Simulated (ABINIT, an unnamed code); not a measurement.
# Iridium (Fm-3m): phonons and their coupling to the electrons, part 6 of 6

Aim: phonons of metallic Iridium (Fm-3m) and how strongly they couple to the electrons.

ABINIT 10.8.3; DFT PBE, scalar-relativistic, plane waves, PseudoDojo norm-conserving pseudopotentials.

So far, electron-phonon coupling constant: step 10 (electron-phonon sums) 0.524; step 11 (integration Gaussian, broadening 0.005 Ha) 0.475; step 12 (integration Gaussian, broadening 0.01 Ha) 0.458. Also logarithmic mean frequency weighted by the coupling (K): step 10 204; step 11 200; step 12 201.

The database entry behind the starting cell differs from later determinations by our own check (0.1 to 0.3 % short, probably kX units), so it need not match the best structure at ambient conditions.

## (15) Cross-check with the unnamed code

The same cell goes through another code at the same cutoff. The files are of one family, but the unnamed code's library holds files of its own making for some heavy elements, so those for Ir may differ.

This step: DFT PBE, scalar-relativistic, plane waves, norm-conserving pseudopotentials of its library (PseudoDojo's, some remade) (unnamed code).

Contents of input.yaml:

```yaml
crystal:
  lattice:
    - [0.0, 1.9337345992, 1.9337345992]
    - [1.9337345992, 0.0, 1.9337345992]
    - [1.9337345992, 1.9337345992, 0.0]
  atoms:
    - { symbol: Ir, position: [0.0, 0.0, 0.0] }
kpoints:
  mp_grid: { grid: [12, 12, 12] }
hamiltonian:
  xc: pbe
  pseudopotentials: { kind: nc, accuracy: standard }
scf:
  occupations: { method: gaussian, width: 0.27211 }
output:
  eigenvalues: true
basis:
  ecutwfc: 816.342
phonons:
  method: dfpt
  qmesh: [4, 4, 4]
  temperatures: { t_max: 1000, t_step: 50 }
  qpath:
    path:
      - [[0.0, 0.0, 0.0], [0.5, 0.0, 0.5], [0.625, 0.25, 0.625]]
      - [[0.375, 0.375, 0.75], [0.0, 0.0, 0.0], [0.5, 0.5, 0.5], [0.5, 0.25, 0.75], [0.5, 0.0, 0.5]]
    npoints: 10
  electrical_resistivity: { temperatures: [77, 300], mesh: [24, 24, 24] }
```

Started as:

```sh
$ dft run input.yaml --threads 8 --pin off --max-ram 16384MiB --backend cpu --events-out ev --progress --plain --runs-dir out
```

Numbers of over 12 decimals in the logs are rounded to 6 here.

Output:

```text
Warning: basis.ecutwfc = 816.342 eV is below the records' recommended 925.187132 eV, and the density's cutoff is lower with it unless basis.ecutrho_ratio is high enough to keep the records' density cutoff: compare with a run at a higher cutoff
Engine: dft, aarch64-unknown-linux-gnu
Pseudopotentials: kind: nc
Pseudopotential: Ir, nc, valence charge 17, recommended cutoff 925.187132 eV (normal), Ir.nc.paw (PseudoDojo's, or run here from an input of PseudoDojo's; its table is named by hamiltonian.pseudopotentials.accuracy)
Functional definition: PBE
  parameter kappa = 0.804
  parameter beta = 0.066725
  exchange = pbe_x(kappa = kappa, mu = beta*pi^2/3)
  correlation = pbe_c(beta = beta)
Crystal: 1 atoms, lattice volume = 14.462 Å³
Basis set: ecut = 816.342 eV, 749 PW (Γ), exchange–correlation on 54×54×54 points (8 copies of the dense FFT grid, shifted against one another)
Bands: 13, of which v1, the nominal top of the filled ones, is band 9 counted from 1 (8 counted from 0)
Symmetry: 48 space group operations
k-points: 72 of 1728
Non-local potential: Ir, projectors of the file, l = 0: 2, l = 1: 2, l = 2: 2, l = 3: 2
Initial density: superposition of atomic densities (chi_scale 0.1, normalization cell)
Initial wavefunctions: pseudopotential atomic-orbital guess
Functional: x = pbe(κ = 0.804, μ = 0.219515), c = pbe(β = 0.066725)
SCF iter   1: F=—  HF=-3133.740243 eV  |F-HF|=—  |Δ(HF+E_count)|=         —  Δρ=4.84e-2  dr2=2.36e-1  ethr=3.10e-3  ⟨swp⟩=5.2  Hψ=5381  notcnv=0
preconditioner: auto → none  [metal: Δε(μ)=0.117 eV  Ē_g=13.886 eV  σ=0.272 eV  W_gap=0.24  n_scr=0 (ndim 8)  ℏωp=29.3 eV  f_vac=0.000  D(μ)=0.60/eV (n_scr^D=0)]
SCF iter   2: F=—  HF=-3133.672319 eV  |F-HF|=—  |Δ(HF+E_count)|=   6.79e-2  Δρ=1.72e-2  dr2=8.54e-3  ethr=1.39e-3  ⟨swp⟩=2.8  Hψ=2172  notcnv=0  defer=3
SCF iter   3: F=—  HF=-3133.672797 eV  |F-HF|=—  |Δ(HF+E_count)|=   4.78e-4  Δρ=7.89e-3  dr2=1.86e-3  ethr=5.02e-5  ⟨swp⟩=2.2  Hψ=1148  notcnv=0  defer=3
SCF iter   4: F=—  HF=-3133.673257 eV  |F-HF|=—  |Δ(HF+E_count)|=   4.61e-4  Δρ=4.65e-4  dr2=1.15e-5  ethr=1.10e-5  ⟨swp⟩=1.5  Hψ=1132  notcnv=0  defer=3
SCF iter   5: F=—  HF=-3133.673252 eV  |F-HF|=—  |Δ(HF+E_count)|=   5.62e-6  Δρ=8.26e-5  dr2=1.51e-7  ethr=6.76e-8  ⟨swp⟩=2.0  Hψ=1543  notcnv=0  defer=3
SCF iter   6: F=—  HF=-3133.673251 eV  |F-HF|=—  |Δ(HF+E_count)|=   7.38e-7  Δρ=7.61e-6  dr2=2.19e-9  ethr=8.88e-10  ⟨swp⟩=2.6  Hψ=1436  notcnv=0  defer=3
SCF iter   7: F=—  HF=-3133.673251 eV  |F-HF|=—  |Δ(HF+E_count)|=  1.36e-10  Δρ=7.67e-7  dr2=2.16e-11  ethr=1.29e-11  ⟨swp⟩=2.1  Hψ=1430  notcnv=0  defer=3
SCF iter   8: F=-3133.673251 eV  HF=-3133.673251 eV  |F-HF|=0.00e0  |Δ(HF+E_count)|=  7.28e-12  Δρ=1.18e-7  dr2=6.16e-13  ethr=1.00e-12  ⟨swp⟩=6.5  Hψ=4355  notcnv=0
SCF 1 converged in 8 iterations: F = -3133.673251 eV  dr2 = 6.16e-13
NSCF: frozen V_eff on 72 k-points
NSCF: frozen V_eff on 163 k-points
DFPT response loops at q = (0, 0, 0) (fractional): preconditioner auto → Kerker (q_TF=auto, 2.803 Å⁻¹) (partly filled bands, converged f_vac=0.000); β = 1.00, the filter's whole step (`scf.mixing.beta` (0.50) is not read by the response loops under this deck's `scf.mixing.preconditioner`; to damp them name `kerker` or `kerker_dos`, under which they read `scf.mixing.beta`, and type it under 1.00, their step now; both keys bind the ground state too); Broyden in place of MSR1
NSCF: frozen V_eff on 1872 k-points
DFPT response loops at q = (0, 0, 0.25) (fractional): mixed as the last ones told, above
NSCF: frozen V_eff on 952 k-points
DFPT response loops at q = (0, 0, -0.5) (fractional): mixed as the last ones told, above
NSCF: frozen V_eff on 1020 k-points
DFPT response loops at q = (0, 0.25, 0.25) (fractional): mixed as the last ones told, above
NSCF: frozen V_eff on 3456 k-points
DFPT response loops at q = (0, 0.25, -0.5) (fractional): mixed as the last ones told, above
NSCF: frozen V_eff on 1872 k-points
DFPT response loops at q = (0, 0.25, -0.25) (fractional): mixed as the last ones told, above
NSCF: frozen V_eff on 560 k-points
DFPT response loops at q = (0, -0.5, -0.5) (fractional): mixed as the last ones told, above
NSCF: frozen V_eff on 1020 k-points
DFPT response loops at q = (0.25, -0.5, -0.25) (fractional): mixed as the last ones told, above
SCF iter   1: F=—  HF=-3133.740243 eV  |F-HF|=—  |Δ(HF+E_count)|=         —  Δρ=4.84e-2  dr2=2.36e-1  ethr=3.10e-3  ⟨swp⟩=5.2  Hψ=5381  notcnv=0
SCF iter   2: F=—  HF=-3133.672319 eV  |F-HF|=—  |Δ(HF+E_count)|=   6.79e-2  Δρ=1.72e-2  dr2=8.54e-3  ethr=1.39e-3  ⟨swp⟩=2.8  Hψ=2172  notcnv=0  defer=3
SCF iter   3: F=—  HF=-3133.672797 eV  |F-HF|=—  |Δ(HF+E_count)|=   4.78e-4  Δρ=7.89e-3  dr2=1.86e-3  ethr=5.02e-5  ⟨swp⟩=2.2  Hψ=1148  notcnv=0  defer=3
SCF iter   4: F=—  HF=-3133.673257 eV  |F-HF|=—  |Δ(HF+E_count)|=   4.61e-4  Δρ=4.65e-4  dr2=1.15e-5  ethr=1.10e-5  ⟨swp⟩=1.5  Hψ=1132  notcnv=0  defer=3
SCF iter   5: F=—  HF=-3133.673252 eV  |F-HF|=—  |Δ(HF+E_count)|=   5.62e-6  Δρ=8.26e-5  dr2=1.51e-7  ethr=6.76e-8  ⟨swp⟩=2.0  Hψ=1543  notcnv=0  defer=3
SCF iter   6: F=—  HF=-3133.673251 eV  |F-HF|=—  |Δ(HF+E_count)|=   7.38e-7  Δρ=7.61e-6  dr2=2.19e-9  ethr=8.88e-10  ⟨swp⟩=2.6  Hψ=1436  notcnv=0  defer=3
SCF iter   7: F=—  HF=-3133.673251 eV  |F-HF|=—  |Δ(HF+E_count)|=  1.36e-10  Δρ=7.67e-7  dr2=2.16e-11  ethr=1.29e-11  ⟨swp⟩=2.1  Hψ=1430  notcnv=0  defer=3
SCF iter   8: F=-3133.673251 eV  HF=-3133.673251 eV  |F-HF|=9.09e-13  |Δ(HF+E_count)|=  7.28e-12  Δρ=1.17e-7  dr2=6.08e-13  ethr=1.00e-12  ⟨swp⟩=3.0  Hψ=2179  notcnv=0
SCF 2 converged in 8 iterations: F = -3133.673251 eV  dr2 = 6.08e-13
NSCF: frozen V_eff on 72 k-points
NSCF: frozen V_eff on 145 k-points
[...]
SCF converged after 8 iterations
Free energy (F): -3133.673251 eV
Harris-Foulkes:  -3133.673251 eV  (|F-HF|=0.00e0)
Internal energy: -3133.649344 eV  (E = F + TS)
E sigma→0 (E₀):  -3133.661297 eV
Entropy (-TS):   -0.023908 eV (-23.908 meV/atom)
Fermi energy:    25.171212 eV
--- Per-component energies (eV) ---
  E_band       = -92.058246
  E_kinetic    = 873.978532
  E_local      = -1510.833625  (includes V_loc(G=0)·N_el)
  E_nonlocal   = 160.513918
  E_hartree    = 404.137988
  E_xc         = -594.730679
  E_vxc        = -423.993066  (∫ρ·V_xc dr)
  E_ewald      = -2466.715477
  E_smearing   = -0.023908  (= −TS)
  E_closure    = -0.000000  (closes the sum)
  Σ components = -3133.673251   (vs F -3133.673251, Δ=0.00e0)
--- Band table (eV; the first three rows and the last of 72) ---
  k-point 0: bands = [... 5 lower, 21.4461, 21.4461, 21.4461, 24.0449, 24.0449, 38.8790, 44.2648, 44.2648]
  k-point 1: bands = [... 5 lower, 21.2912, 21.5714, 21.5714, 23.9669, 23.9669, 39.3889, 42.9917, 44.7627]
  k-point 2: bands = [... 5 lower, 20.9781, 21.8260, 21.8260, 23.8926, 23.8926, 40.4689, 40.9906, 46.1659]
  k-point 71: bands = [... 5 lower, 20.4769, 20.4769, 23.4558, 26.6333, 33.1397, 34.0662, 34.0662, 38.2386]
--- Phonons (Γ-DFPT): 1 representative perturbation + reference (Σ response iterations 4) ---
  ASR residual: 2.774e-4 → 0.000e0 eV/Å²; symmetrization residual: 1.626e-19 eV/Å²
  ASR residual per site (eV/Å²): 2.77e-4
  Γ frequencies (cm⁻¹): 0.00 0.00 0.00
--- Phonons (arbitrary-q DFPT): 8 irreducible q on the 4×4×4 mesh ---
  q = [0.0000, 0.0000, 0.0000] (star 1, of the zone-centre solve; hermiticity 1.59e-25, symmetrization 5.86e-16): -0.00 -0.00 -0.00
  q = [0.0000, 0.0000, 0.2500] (star 8, 1 solved perturbation on 936 of 1728 k-point pairs; hermiticity 2.34e-14, symmetrization 1.72e-13, the responses' own estimated error 1.1e-7 eV/Å²): 85.29 85.29 163.34
  q = [0.0000, 0.0000, -0.5000] (star 4, 1 solved perturbation on 476 of 1728 k-point pairs; hermiticity 1.53e-14, symmetrization 9.14e-14, the responses' own estimated error 1.2e-7 eV/Å²): 113.77 113.77 193.49
  q = [0.0000, 0.2500, 0.2500] (star 6, 2 solved perturbations in 804 linear systems a pass and spin channel, the states on 510 of 1728 k-point pairs; hermiticity 4.30e-14, symmetrization 8.45e-14, the responses' own estimated error 1.3e-7 eV/Å²): 111.41 111.41 174.72
  q = [0.0000, 0.2500, -0.5000] (star 24, 2 solved perturbations in 2664 linear systems a pass and spin channel, the states on 1728 of 1728 k-point pairs; hermiticity 6.24e-11, symmetrization 4.94e-14, the responses' own estimated error 1.2e-7 eV/Å²): 132.74 148.61 182.21
  q = [0.0000, 0.2500, -0.2500] (star 12, 2 solved perturbations in 1446 linear systems a pass and spin channel, the states on 936 of 1728 k-point pairs; hermiticity 1.37e-14, symmetrization 5.55e-14, the responses' own estimated error 1.2e-7 eV/Å²): 123.57 137.63 182.91
  q = [0.0000, -0.5000, -0.5000] (star 3, 2 solved perturbations in 443 linear systems a pass and spin channel, the states on 280 of 1728 k-point pairs; hermiticity 1.05e-13, symmetrization 4.10e-14, the responses' own estimated error 1.2e-7 eV/Å²): 141.32 141.32 191.06
  q = [0.2500, -0.5000, -0.2500] (star 6, 2 solved perturbations in 772 linear systems a pass and spin channel, the states on 510 of 1728 k-point pairs; hermiticity 6.82e-14, symmetrization 1.07e-13, the responses' own estimated error 1.2e-7 eV/Å²): 157.58 164.43 164.43
  sum rule: each row above includes the acoustic sum rule's correction from the zone centre's row sums; it moved no ω² by more than (0.63 cm⁻¹)²
  mesh force constants: q→R imaginary residual 0.00e0; ASR residual 2.774e-4 → 0.000e0 eV/Å²; symmetrization residual 1.243e-14 eV/Å²
  interpolated dispersion: 62 rows × 3 modes
  density of states and harmonic sums: on the 28×28×28 q-mesh, interpolated from the force constants of a 4×4×4 supercell (no non-analytic term)
  largest difference from the sums on the solved wave vectors: F 1.10e-2 eV, S 1.50e-5 and C_V 4.03e-6 eV/K
  zero-point energy: 0.026791 eV/cell   skipped modes (ω ≤ 0): 3   left out of the sums: 4.56e-5 of the cell's modes: C_V's classical limit lies that fraction below 3 k_B per atom; for a crystal, a wire or a layer, F and S can be off by more, and a phonons.interpolated_qmesh denser along its periods is the remedy for the sampling
--- Electrical resistivity: potentials and phonons of a 4×4×4 supercell ---
  scattering by harmonic phonons alone, with no dipole-dipole term; scattering by other electrons, impurities, surfaces and spin disorder is left out, and so is spin–orbit coupling
  the resistivity is that of a variational response, whose dependence on the energy is improved iteratively
  at the Fermi level of each mesh (of a tensor a third of its trace):
           mesh   spin    states/(eV spin)  plasma energy (eV)         λ      λ_tr    ħω_log (meV)
       24×24×24                     0.4625             10.2860    0.4093    0.4592          17.444
       12×12×12                     0.4559              9.4727    0.3924    0.4536          17.438
          6×6×6                     0.4895              9.5198    0.4726    0.5850          17.558
  resistivity on the deck's mesh, µΩ·cm:
     T (K)       trace/3  mesh converged            xx            yy            zz    lowest order   relaxation time
     77.00     6.4612e-1              no     6.4612e-1     6.4612e-1     6.4612e-1       7.6759e-1         6.1284e-1
    300.00      4.9056e0              no      4.9056e0      4.9056e0      4.9056e0        5.0554e0          4.5759e0
  mean free path at 77 K (of a tensor a third of its trace): 70.9 nm by what each carries, 59.1 by the Fermi surface alone
  Hall coefficient in a weak field at 77 K (a third of the trace): 4.080e-11 m³/C (as a tensor it moves by 12.7 % between the two finest meshes); by each state's relaxation time: 2.309e-11 m³/C; by a constant relaxation time: 3.999e-11 m³/C
  mean free path at 300 K (of a tensor a third of its trace): 8.47 nm by what each carries, 7.79 by the Fermi surface alone
  Hall coefficient in a weak field at 300 K (a third of the trace): 4.466e-11 m³/C (as a tensor it moves by 13.9 % between the two finest meshes); by each state's relaxation time: 2.193e-11 m³/C; by a constant relaxation time: 4.016e-11 m³/C
  the resistivity times a path that all electrons share, by the Fermi surface of the deck's mesh alone (a third of the trace): 3.819e-16 Ω·m²
  not converged in the mesh (λ; λ_tr; the resistivity at 77 K by 14.23 %; the resistivity at 300 K by 14.10 %): between neighbouring meshes, the two finest first, λ moves by 4.13 % and 20.44 %, λ_tr by 1.23 % and 28.98 % and the resistivity by up to 14.23 % and 28.59 %; an estimate, no bound, puts it up to 6.5e-8 % above the Boltzmann equation's exact value after up to 4 iterations (at most 30 are made, fewer where the estimate is under 1.0e-6 % of each spin channel's own resistivity)
  vibrations of 64 cells: unjudged by the run; compare a larger repeat
  the changes of the potential over all sites missed a rigid shift's by 0.00 % (the site terms' by 0.00 %)
  at the force constants' own smearing the fine mesh and the k-points of their solves give squared frequencies that differ by 8.8 % of the larger at the most, at (0, -0.5, -0.5)
```

It took 80 s on 8 threads of Arm Neoverse V1, shared host; peak memory 2.4 GiB; 9.9 min of CPU time.

Numbers from this step:

* sum-rule residual before enforcement: 2.77e-4 eV/Å²
* mean frequency: 144.1 cm⁻¹
* Debye temperature (second moment): 274 K
* logarithmic mean frequency: 139.9 cm⁻¹
* electron-phonon coupling constant: 0.4093
* logarithmic mean frequency weighted by the coupling: 202.4 K
* lowest mode on the q mesh (acoustic ones at the zone centre apart): 85.29 cm⁻¹
* zero-point energy per atom: 26.79 meV
* vibrational entropy at 300 K: 35.42 J/(mol atoms K)

The alpha^2 F has structure finer than the step of the table below, so its rows give means over 1 meV, whole bins alone (the curve runs from 0.046 to 23.6 meV). Peaks (meV: height): 18.2: 0.645, 22.0: 0.615.

Table of alpha^2 F by phonon energy; means over each step:

| phonon energy (meV) | alpha^2 F |
| --- | --- |
| 2 | 2.8e-5 |
| 3 | 1.9e-4 |
| 4 | 4.0e-4 |
| 5 | 7.2e-4 |
| 6 | 0.00105 |
| 7 | 0.00159 |
| 8 | 0.00246 |
| 9 | 0.00430 |
| 10 | 0.0107 |
| 11 | 0.0234 |
| 12 | 0.0423 |
| 13 | 0.0757 |
| 14 | 0.141 |
| 15 | 0.258 |
| 16 | 0.429 |
| 17 | 0.536 |
| 18 | 0.606 |
| 19 | 0.262 |
| 20 | 0.252 |
| 21 | 0.325 |
| 22 | 0.500 |
| 23 | 0.153 |

## (16) The two compared: ABINIT PseudoDojo and the unnamed code, library NC

Worked out from the results:

| Property | Result |
| --- | --- |
| root-mean-square difference | 0.02 cm⁻¹ |
| largest difference | 0.04 cm⁻¹ |
| root-mean-square difference on the path | 0.1 cm⁻¹ |
| largest difference on the path | 0.1 cm⁻¹ |

The two runs side by side. Further quantities:

| quantity | ABINIT PseudoDojo | unnamed code, library NC |
| --- | --- | --- |
| λ | 0.5237 | 0.409 |
| ω_log (K) | 203.7 | 202.4 |

The interpolated bands of the two lie on top of each other.

At the solved wavevectors the largest difference (acoustic modes at Γ apart) is 0.02 % of the highest mode; λ differs by 28 %.

## (17) Results

* space group after relaxation: Fm-3m
* volume per atom: 14.5 Å³
* q mesh: 4×4×4
* lowest mode on the q mesh (acoustic ones at the zone centre apart): 85.2 cm⁻¹
* zero-point energy per atom: 26.8 meV
* heat capacity at 300 K: 23.9 J/(mol atoms K)
* vibrational entropy at 300 K: 35.4 J/(mol atoms K)
* electron-phonon coupling constant: 0.524
* logarithmic mean frequency weighted by the coupling: 203.7 K
* density of states at the Fermi level: 0.936 states/eV/cell
* imaginary modes on the q mesh: none
* largest difference from the unnamed code, library NC: 0.04 cm⁻¹

In words: The electron-phonon coupling of Iridium (Fm-3m) is intermediate, λ = 0.52 with ω_log = 204 K, which gives an estimated Tc of 1.9 K at μ* = 0.13; the meshes were not tested. Iridium (Fm-3m) is dynamically stable on the 4×4×4 mesh; its spectrum reaches 194 cm⁻¹. The base run prints -0.87 GPa, mostly the error of a finite basis; the relaxation, with a smoothed and higher cutoff, had brought the cell to rest. λ is 0.52 by tetrahedra on the dense mesh and 0.41 by the unnamed code's sums without a broadening; neither is converged in the meshes. ABINIT PseudoDojo and the unnamed code, library NC agree to 0.04 cm⁻¹ (0.02 % of the highest mode compared) on all solved modes but the acoustic ones at Γ. These are harmonic frequencies at zero temperature: anharmonic shifts and linewidths and thermal expansion are left out. Spin-orbit coupling is left out, which can matter for the heavy elements here. In a metal the frequencies hang on the k mesh and the smearing, most of all near Kohn anomalies. The unnamed code warns that the cutoff lies 12 % under the one recommended for these files; agreement at one cutoff is not convergence.

[Host names and launcher messages were left out of these logs when they were recorded.]

[Logs are printed without paths, hosts, clocks, repeated set-up lines and the standing remarks that a program may print on its own settings, such as how far it seeks lower states.]

[Hosts, paths, dates, database ids (printed as entryN), source tags and the programs' standing remarks are cut or masked in the printed files.]
